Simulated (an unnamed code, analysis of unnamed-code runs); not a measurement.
## V_F (F centre) (−1) in a 64-atom cell of LiF (Fm-3m)

Aim: the structure, spin and electronic states of V_F (F centre) in LiF (Fm-3m) with charge −1. The model is a cell of 64 host atoms with 1 F taken out.

Method: plane-wave PAW DFT, r2SCAN; relaxation and single points of a defect supercell at fixed charge in a uniform background, in the unnamed code.

### Step 1. The starting structure

The cell holds 63 atoms: 32 Li and 31 F. Cell: a = 7.979 Å, b = 7.979 Å, c = 7.979 Å, α = 90.0°, β = 90.0°, γ = 90.0°. It derives from LiF (space group Fm-3m). Nearest the centre at fractional (0.250, 0.500, 0.500): Li28 at 1.99 Å, Li27 at 1.99 Å, Li25 at 1.99 Å, Li19 at 1.99 Å, Li12 at 1.99 Å, Li56 at 1.99 Å, F31 at 2.82 Å, F29 at 2.82 Å. The cell carries charge −1.

Known beforehand: the electronic dielectric constant, 2.09, and the static one, 9.00, computed on the host (DFPT, PBEsol, on the r2SCAN cell), and a cell off the functional's own equilibrium shifts the ionic part.

The cell's shortest repeat is 8.0 Å.

### Step 2. Geometry, r2SCAN

Each atom starts 0.05 Å or so off its site in a random direction: a symmetric start keeps its symmetry, and would miss off-centre moves and Jahn–Teller distortions. Forces are taken at the zone centre alone. The cell holds 1 electron more than the neutral one, with a uniform background that keeps it neutral on the whole.

Input file qm1.relax_smeared/input.yaml:

```yaml
crystal:
  lattice:
    - [7.97926893, 0.0, 0.0]
    - [0.0, 7.97926893, 0.0]
    - [0.0, 0.0, 7.97926893]
  atoms:
    - { symbol: Li, position: [0.0, 0.0, 0.0] }
    - { symbol: Li, position: [0.0, 0.25, 0.25] }
    - { symbol: Li, position: [0.25, 0.0, 0.25] }
    - { symbol: Li, position: [0.25, 0.25, 0.0] }
    - { symbol: F, position: [0.0, 0.0, 0.25] }
    - { symbol: F, position: [0.0, 0.25, 0.0] }
    - { symbol: F, position: [0.25, 0.0, 0.0] }
    - { symbol: F, position: [0.25, 0.25, 0.25] }
    - { symbol: Li, position: [0.0, 0.0, 0.5] }
    - { symbol: Li, position: [0.0, 0.25, 0.75] }
    - { symbol: Li, position: [0.25, 0.0, 0.75] }
    - { symbol: Li, position: [0.25, 0.25, 0.5] }
    - { symbol: F, position: [0.0, 0.0, 0.75] }
    - { symbol: F, position: [0.0, 0.25, 0.5] }
    - { symbol: F, position: [0.25, 0.0, 0.5] }
    - { symbol: F, position: [0.25, 0.25, 0.75] }
    - { symbol: Li, position: [0.0, 0.5, 0.0] }
    - { symbol: Li, position: [0.0, 0.75, 0.25] }
    - { symbol: Li, position: [0.25, 0.5, 0.25] }
    - { symbol: Li, position: [0.25, 0.75, 0.0] }
    - { symbol: F, position: [0.0, 0.5, 0.25] }
    - { symbol: F, position: [0.0, 0.75, 0.0] }
    - { symbol: F, position: [0.25, 0.5, 0.0] }
    - { symbol: F, position: [0.25, 0.75, 0.25] }
    - { symbol: Li, position: [0.0, 0.5, 0.5] }
    - { symbol: Li, position: [0.0, 0.75, 0.75] }
    - { symbol: Li, position: [0.25, 0.5, 0.75] }
    - { symbol: Li, position: [0.25, 0.75, 0.5] }
    - { symbol: F, position: [0.0, 0.5, 0.75] }
    - { symbol: F, position: [0.0, 0.75, 0.5] }
    - { symbol: F, position: [0.25, 0.75, 0.75] }
    - { symbol: Li, position: [0.5, 0.0, 0.0] }
    - { symbol: Li, position: [0.5, 0.25, 0.25] }
    - { symbol: Li, position: [0.75, 0.0, 0.25] }
    - { symbol: Li, position: [0.75, 0.25, 0.0] }
    - { symbol: F, position: [0.5, 0.0, 0.25] }
    - { symbol: F, position: [0.5, 0.25, 0.0] }
    - { symbol: F, position: [0.75, 0.0, 0.0] }
    - { symbol: F, position: [0.75, 0.25, 0.25] }
    - { symbol: Li, position: [0.5, 0.0, 0.5] }
    - { symbol: Li, position: [0.5, 0.25, 0.75] }
    - { symbol: Li, position: [0.75, 0.0, 0.75] }
    - { symbol: Li, position: [0.75, 0.25, 0.5] }
    - { symbol: F, position: [0.5, 0.0, 0.75] }
    - { symbol: F, position: [0.5, 0.25, 0.5] }
    - { symbol: F, position: [0.75, 0.0, 0.5] }
    - { symbol: F, position: [0.75, 0.25, 0.75] }
    - { symbol: Li, position: [0.5, 0.5, 0.0] }
    - { symbol: Li, position: [0.5, 0.75, 0.25] }
    - { symbol: Li, position: [0.75, 0.5, 0.25] }
    - { symbol: Li, position: [0.75, 0.75, 0.0] }
    - { symbol: F, position: [0.5, 0.5, 0.25] }
    - { symbol: F, position: [0.5, 0.75, 0.0] }
    - { symbol: F, position: [0.75, 0.5, 0.0] }
    - { symbol: F, position: [0.75, 0.75, 0.25] }
    - { symbol: Li, position: [0.5, 0.5, 0.5] }
    - { symbol: Li, position: [0.5, 0.75, 0.75] }
    - { symbol: Li, position: [0.75, 0.5, 0.75] }
    - { symbol: Li, position: [0.75, 0.75, 0.5] }
    - { symbol: F, position: [0.5, 0.5, 0.75] }
    - { symbol: F, position: [0.5, 0.75, 0.5] }
    - { symbol: F, position: [0.75, 0.5, 0.5] }
    - { symbol: F, position: [0.75, 0.75, 0.75] }
  host:
    repeats: [2, 2, 2]
    atoms:
      - { symbol: Li, position: [0.0, 0.0, 0.0] }
      - { symbol: Li, position: [0.0, 0.5, 0.5] }
      # ... 6 more atoms of the perfect host
total_charge: -1
basis:
  ecutwfc: 500
  xc_grid: 2
hamiltonian:
  xc: r2scan
kpoints:
  mp_grid: { grid: [1, 1, 1] }
scf:
  occupations: { method: fermi_dirac, width: 0.01 }
  max_iter: 60
output:
  forces: true
  charged_corrections:
    epsilon: 2.09
    static_epsilon: 9.0
    defect_position: [0.25, 0.5, 0.5]
relax:
  f_tol: 0.01
  max_steps: 80
  random_displacement: { amplitude: 0.05, seed: 203 }
checkpoint:
  write: "../qm1.relax_smeared.run"
  compress: false
  write_wavefunctions: true
  write_every: 100000
```

Run with:

```console
$ dft run input.yaml --threads 4 --pin off --max-ram 14131MiB --backend cpu --events-out ev --progress --plain --runs-dir out
```

Numbers of over 12 decimals in the logs are rounded to 6 here.

The log of the run:

```text
[... repeated set-up lines and file paths are left out, and long positions are rounded to six places ...]
Engine: dft, aarch64-unknown-linux-gnu
Pseudopotentials: kind: paw
Pseudopotential: Li, paw, valence charge 3, recommended cutoff 500 eV (meta_gga), Li.paw
Pseudopotential: F, paw, valence charge 7, recommended cutoff 500 eV (meta_gga), F.paw
Functional definition: r2SCAN
  parameter k0 = 0.174
  parameter k1 = 0.065
  parameter a1 = 4.9479
  exchange = r2scan_x(k0 = k0, k1 = k1, a1 = a1)
  correlation = r2scan_c
Crystal: 63 atoms, lattice volume = 508.030 Å³
Basis set: ecut = 500 eV, 12965 PW (Γ), exchange–correlation on 120×120×120 points (8 copies of the dense FFT grid, shifted against one another)
Bands: 220, of which v1, the nominal top of the filled ones, is band 157 counted from 1 (156 counted from 0)
Symmetry: 1 space group operations
k-points: 1
Non-local potential: Li, projectors of the file, l = 0: 3, l = 1: 2, l = 2: 1
Non-local potential: F, projectors of the file, l = 0: 2, l = 1: 2, l = 2: 1
PAW form: soft (Blöchl's): semilocal exchange-correlation on the pseudo side does not see the compensation charge
PAW frozen core: F, regenerated for the run's functional (the file was generated under x = pbe(κ = 0.804, μ = 0.219515), c = pbe(β = 0.066725))
PAW one-centre angular grid: Li, 302 points (default); XC on 327 of its mesh's 2665 points in the sphere
PAW one-centre angular grid: F, 302 points (default); XC on 160 Gauss nodes
Initial density: superposition of atomic densities (neutral atoms scaled as one to the charged cell's electrons: chi_scale 0, normalization atom), corrected by the library's trained network
Initial wavefunctions: pseudopotential atomic-orbital guess
Functional: x = r2scan, c = r2scan; τ floored in thin density (d = 2e-4 eV/Å³)
SCF iter   1: F=—  HF=-31762.852023 eV  |F-HF|=—  |Δ(HF+E_count)|=         —  Δρ=1.45e-2  dr2=4.42e0  dr2_τ=8.86e-1  ethr=1.77e-3  ⟨swp⟩=5.0  Hψ=860  notcnv=0  defer=40
preconditioner: auto → Resta (q_TF=auto, 2.518 Å⁻¹)  ε∞=2.8  [insulator: Δε(μ)=4.273 eV  Ē_g=16.931 eV  σ=0.010 eV  W_gap=1.00  n_scr=146 (ndim 8)  ℏωp=22.6 eV  f_vac=0.000  D(μ)=0.00/eV (n_scr^D=0)  ε∞_Penn≈2.8]
SCF iter   2: F=—  HF=-31763.305505 eV  |F-HF|=—  |Δ(HF+E_count)|=   4.53e-1  Δρ=8.57e-3  dr2=1.72e0  dr2_τ=5.55e-3  ethr=1.41e-3  ⟨swp⟩=2.0  Hψ=262  notcnv=0  defer=55
SCF iter   3: F=—  HF=-31762.711081 eV  |F-HF|=—  |Δ(HF+E_count)|=   5.94e-1  Δρ=5.90e-3  dr2=1.17e-1  dr2_τ=1.17e-2  ethr=5.48e-4  ⟨swp⟩=2.0  Hψ=387  notcnv=0  defer=58
SCF iter   4: F=—  HF=-31762.681230 eV  |F-HF|=—  |Δ(HF+E_count)|=   2.99e-2  Δρ=1.15e-3  dr2=8.22e-3  dr2_τ=5.55e-4  ethr=3.74e-5  ⟨swp⟩=2.0  Hψ=319  notcnv=0  defer=58
SCF iter   5: F=—  HF=-31762.683473 eV  |F-HF|=—  |Δ(HF+E_count)|=   2.24e-3  Δρ=4.22e-4  dr2=3.71e-3  dr2_τ=2.85e-5  ethr=2.62e-6  ⟨swp⟩=3.0  Hψ=265  notcnv=0  defer=58
SCF iter   6: F=—  HF=-31762.682522 eV  |F-HF|=—  |Δ(HF+E_count)|=   9.51e-4  Δρ=9.70e-5  dr2=3.64e-5  dr2_τ=3.39e-6  ethr=1.18e-6  ⟨swp⟩=3.0  Hψ=299  notcnv=0  defer=58
SCF iter   7: F=—  HF=-31762.682387 eV  |F-HF|=—  |Δ(HF+E_count)|=   1.35e-4  Δρ=4.68e-5  dr2=2.06e-5  dr2_τ=5.74e-7  ethr=1.16e-8  ⟨swp⟩=2.0  Hψ=344  notcnv=0  defer=58
SCF iter   8: F=-31762.682382 eV  HF=-31762.682382 eV  |F-HF|=3.63e-8  |Δ(HF+E_count)|=   5.31e-6  Δρ=9.07e-6  dr2=4.22e-7  dr2_τ=3.27e-8  ethr=7.96e-10  ⟨swp⟩=2.0  Hψ=613  notcnv=0
SCF 1 converged in 8 iterations: F = -31762.682382 eV  dr2 = 4.22e-7
  greatest PAW one-centre occupation: 0.999 electrons in one spin orbital (limit 2), on the Li atom at site 56 (counted from 0), in its partial waves of l = 0
relax step   1: F+E_penalty+E_count = -31762.68238170 eV  Δ(F+E_penalty+E_count) = +0.000e0 eV  max|allowed force component| = 9.212e-1 eV/Å  Δτ_max = 0.0000 Å  (8 SCF iters, dr2 threshold 2.50e-6 eV, accepted)
[... the SCF cycles and remarks between the steps are left out from here to the last step ...]
relax step   2: F+E_penalty+E_count = -31763.36871154 eV  Δ(F+E_penalty+E_count) = -6.863e-1 eV  max|allowed force component| = 5.181e-1 eV/Å  Δτ_max = 0.0719 Å  (6 SCF iters, dr2 threshold 5.30e-5 eV, accepted)
relax step   3: F+E_penalty+E_count = -31763.72549073 eV  Δ(F+E_penalty+E_count) = -3.568e-1 eV  max|allowed force component| = 1.431e-1 eV/Å  Δτ_max = 0.0934 Å  (7 SCF iters, dr2 threshold 1.68e-5 eV, accepted)
relax step   4: F+E_penalty+E_count = -31763.74558286 eV  Δ(F+E_penalty+E_count) = -2.009e-2 eV  max|allowed force component| = 6.571e-3 eV/Å  Δτ_max = 0.0233 Å  (6 SCF iters, dr2 threshold 1.56e-6 eV, accepted)
iter 1 solved again at ethr=4.54e-11 eV; its pass at ethr=3.10e-3 eV (dr2=1.43e-7 eV) is discarded
SCF iter   1: F=—  HF=-31763.745583 eV  |F-HF|=—  |Δ(HF+E_count)|=         —  Δρ=6.79e-6  dr2=1.43e-7  dr2_τ=1.76e-8  ethr=4.54e-11  ⟨swp⟩=1.0  Hψ=610  notcnv=0  defer=55
SCF iter   2: F=-31763.745583 eV  HF=-31763.745583 eV  |F-HF|=2.37e-9  |Δ(HF+E_count)|=   1.25e-9  Δρ=2.78e-6  dr2=3.11e-8  dr2_τ=4.82e-9  ethr=3.18e-11  ⟨swp⟩=2.0  Hψ=514  notcnv=0
SCF 5 converged in 2 iterations: F = -31763.745583 eV  dr2 = 3.11e-8
relax step   5: F+E_penalty+E_count = -31763.74558291 eV  Δ(F+E_penalty+E_count) = -4.702e-8 eV  max|allowed force component| = 6.573e-3 eV/Å  Δτ_max = 0.0000 Å  (2 SCF iters, accepted)
NSCF: frozen V_eff on 1 k-points
the band table was solved once a step of the walk had ended and its energy, with any forces and stress, was formed, with the checks that follow a solve (973 applications of the Hamiltonian). They found nothing against the state; [...]
iter 1 solved again at ethr=9.91e-12 eV; its pass at ethr=3.10e-3 eV (dr2=3.11e-8 eV) is discarded
SCF iter   1: F=—  HF=-31763.745583 eV  |F-HF|=—  |Δ(HF+E_count)|=         —  Δρ=2.78e-6  dr2=3.11e-8  dr2_τ=4.82e-9  ethr=9.91e-12  ⟨swp⟩=1.0  Hψ=610  notcnv=0
SCF iter   2: F=-31763.745583 eV  HF=-31763.745583 eV  |F-HF|=4.98e-10  |Δ(HF+E_count)|=   6.19e-9  Δρ=1.70e-6  dr2=1.28e-8  dr2_τ=1.37e-9  ethr=9.91e-12  ⟨swp⟩=3.0  Hψ=382  notcnv=0
SCF 6 converged in 2 iterations: F = -31763.745583 eV  dr2 = 1.28e-8
NSCF: frozen V_eff on 1 k-points
the band table was solved once a step of the walk had ended and its energy, with any forces and stress, was formed, with the checks that follow a solve (743 applications of the Hamiltonian). They found nothing against the state; [...]
SCF converged after 2 iterations
Free energy (F): -31763.745583 eV
Harris-Foulkes:  -31763.745583 eV  (|F-HF|=4.98e-10)
Internal energy: -31763.745583 eV  (E = F + TS)
E sigma→0 (E₀):  -31763.745583 eV
Fermi energy:    9.448446 eV
--- Per-component energies (eV) ---
  E_band       = -4045.246383
  E_kinetic    = 7246.648362
  E_local      = -20406.525611  (includes V_loc(G=0)·N_el)
  E_nonlocal   = 1199.250818
  E_hartree    = 7223.617750
  E_xc         = -2844.417690
  E_vxc        = -4159.258289  (∫ρ·V_xc dr)
  E_paw        = -7001.594921  (= ΣΔE_a)
  E_vpaw       = -2673.103503  (= ΣTr[D̂ρ^β])
  E_aug_tail   = 0.034077  (compensation charges beyond the density's cutoff)
  E_vtau       = 300.471033  (kinetic-family band-sum trace: ∫τ·v_τ [+ j·A + Jᵃ·Aᵃ] dr)
  E_ewald      = -17179.785230
  E_core_change = -0.973137  (= ΣΔE_core)
  E_smearing   = -0.000000  (= −TS)
  E_closure    = 0.000000  (closes the sum)
  E_deformation_potential = -15.836119  (in the stress; not in F)
  Σ components = -31763.745583   (vs F -31763.745583, Δ=0.00e0)
--- Forces (eV/Å), atoms counted from 1 ---
  atom   1  Li     0.00177801     0.00008035    -0.00151768
  atom   2  Li     0.00349421     0.00628567     0.00427513
  [... 9 atoms left out ...]
  atom  12  Li    -0.00490830     0.00317324     0.00156567
  [... 6 atoms left out ...]
  atom  19  Li    -0.00318530     0.00118575     0.00270979
  [... 4 atoms left out ...]
  atom  24  F      0.00224887    -0.00224259     0.00377057
  atom  25  Li     0.00312006     0.00064861     0.00009694
  [... 1 atom left out ...]
  atom  27  Li    -0.00420820     0.00100672    -0.00145564
  atom  28  Li    -0.00345783    -0.00431142    -0.00176527
  atom  29  F      0.00206084    -0.00051167    -0.00086044
  [... 1 atom left out ...]
  atom  31  F      0.00221353    -0.00283837    -0.00189589
  [... 24 atoms left out ...]
  atom  56  Li    -0.00276912    -0.00157506     0.00072877
  [... 4 atoms left out ...]
  atom  61  F     -0.00122243    -0.00104326     0.00073057
  [... 2 atoms left out ...]
  max |Σ_I F_I| component: 2.19e-3 eV/Å
--- Charged-cell corrections in eV (Makov–Payne, q = -1.000 e, ε = 9.000) ---
  F (periodic)     = -31763.745583  (uncorrected; the corrections below are reported, never added to it)
  E_corr1          = +0.284460  (monopole, q²α_M/2εL)
  F Makov-Payne    = -31763.461123  (F + E_corr1; no measured alignment; for a localised charge, not one spread in a band: unchecked)
  no potential alignment in this run, which stands beside a crystal: run the host's input off dft write-host-input, and read the two finished runs by dft place-levels (neither reads a slab, a wire or a sheet, whose cell leaves a vacuum)
--- Band table (eV) ---
  k-point 0: bands = ["-41.5460", "-41.5192", "-41.5191", "-41.5188", [... 212 left out ...] "19.2412", "19.4803", "19.4804", "19.4805"]
--- Relaxed structure (5 steps of the walk, 5 accepted, 0 SCFs on fresh bases) ---
  F+E_penalty+E_count = -31763.74558291 eV   max|allowed force component| = 6.573e-3 eV/Å
  atoms:
    - { symbol: Li, position: [0.001019, 0.000226, -0.000302] }
    - { symbol: Li, position: [0.001511, 0.251495, 0.250954] }
    [... 9 atoms left out ...]
    - { symbol: Li, position: [0.250333, 0.259610, 0.499620] }
    [... 6 atoms left out ...]
    - { symbol: Li, position: [0.250213, 0.500221, 0.259005] }
    [... 4 atoms left out ...]
    - { symbol: F, position: [0.250145, 0.757424, 0.242448] }
    - { symbol: Li, position: [0.009593, 0.500162, 0.499701] }
    [... 1 atom left out ...]
    - { symbol: Li, position: [0.250265, 0.500159, 0.740283] }
    - { symbol: Li, position: [0.250219, 0.740894, 0.499803] }
    - { symbol: F, position: [-0.006956, 0.500253, 0.756753] }
    [... 1 atom left out ...]
    - { symbol: F, position: [0.250142, 0.757413, 0.756751] }
    [... 24 atoms left out ...]
    - { symbol: Li, position: [0.490905, 0.500352, 0.499607] }
    [... 4 atoms left out ...]
    - { symbol: F, position: [0.507315, 0.757379, 0.499582] }
    [... 2 atoms left out ...]
```

It took 27 s on 4 threads of Arm Neoverse V2, shared host; peak memory 0.84 GiB.

Step by step:

```csv
step,energy less that of the first step (eV),largest force component (eV/Å)
1,0.0000,0.9212
2,-0.6863,0.5181
3,-1.0431,0.1431
4,-1.0632,0.0066
5,-1.0632,0.0066
```

The atoms that moved most (Å, from the sites as typed, ahead of the random displacement, the mean shift of all atoms taken out):

```csv
atom,dx,dy,dz,length
F60,0.057,0.000,0.058,0.081
F45,0.057,-0.058,0.000,0.081
F24,0.000,0.057,-0.057,0.081
F52,0.057,0.000,-0.058,0.081
F16,0.000,-0.057,0.057,0.081
F8,0.000,-0.057,-0.057,0.081
F61,0.057,0.057,-0.001,0.081
F31,0.000,0.057,0.057,0.080
```

The largest force component ends at 0.0066 eV/Å, within the tolerance of 0.01 eV/Å. The energy fell by 1.06 eV, counted from the randomly displaced start.

The atoms nearest to the centre after the run:

```csv
atom,distance (Å)
Li27,1.917
Li12,1.918
Li25,1.918
Li28,1.922
Li56,1.922
Li19,1.923
F14,2.898
F29,2.898
F16,2.898
F31,2.901
F30,2.901
F60,2.901
F45,2.902
F21,2.902
F8,2.902
F61,2.904
```

[end of part 1 of 2]

[Logs are printed without paths, hosts, clocks, repeated set-up lines and the standing remarks that a program may print on its own settings, such as how far it seeks lower states.]

[Hosts, paths, dates, database ids (printed as entryN), source tags and the programs' standing remarks are cut or masked in the printed files.]

[A defect's name tells the site on which it was built; relaxed atoms can leave that site.]

[For some hosts the program warned that the k-mesh of the response run may be too coarse for force constants and the static dielectric constant; such warnings are not shown here.]
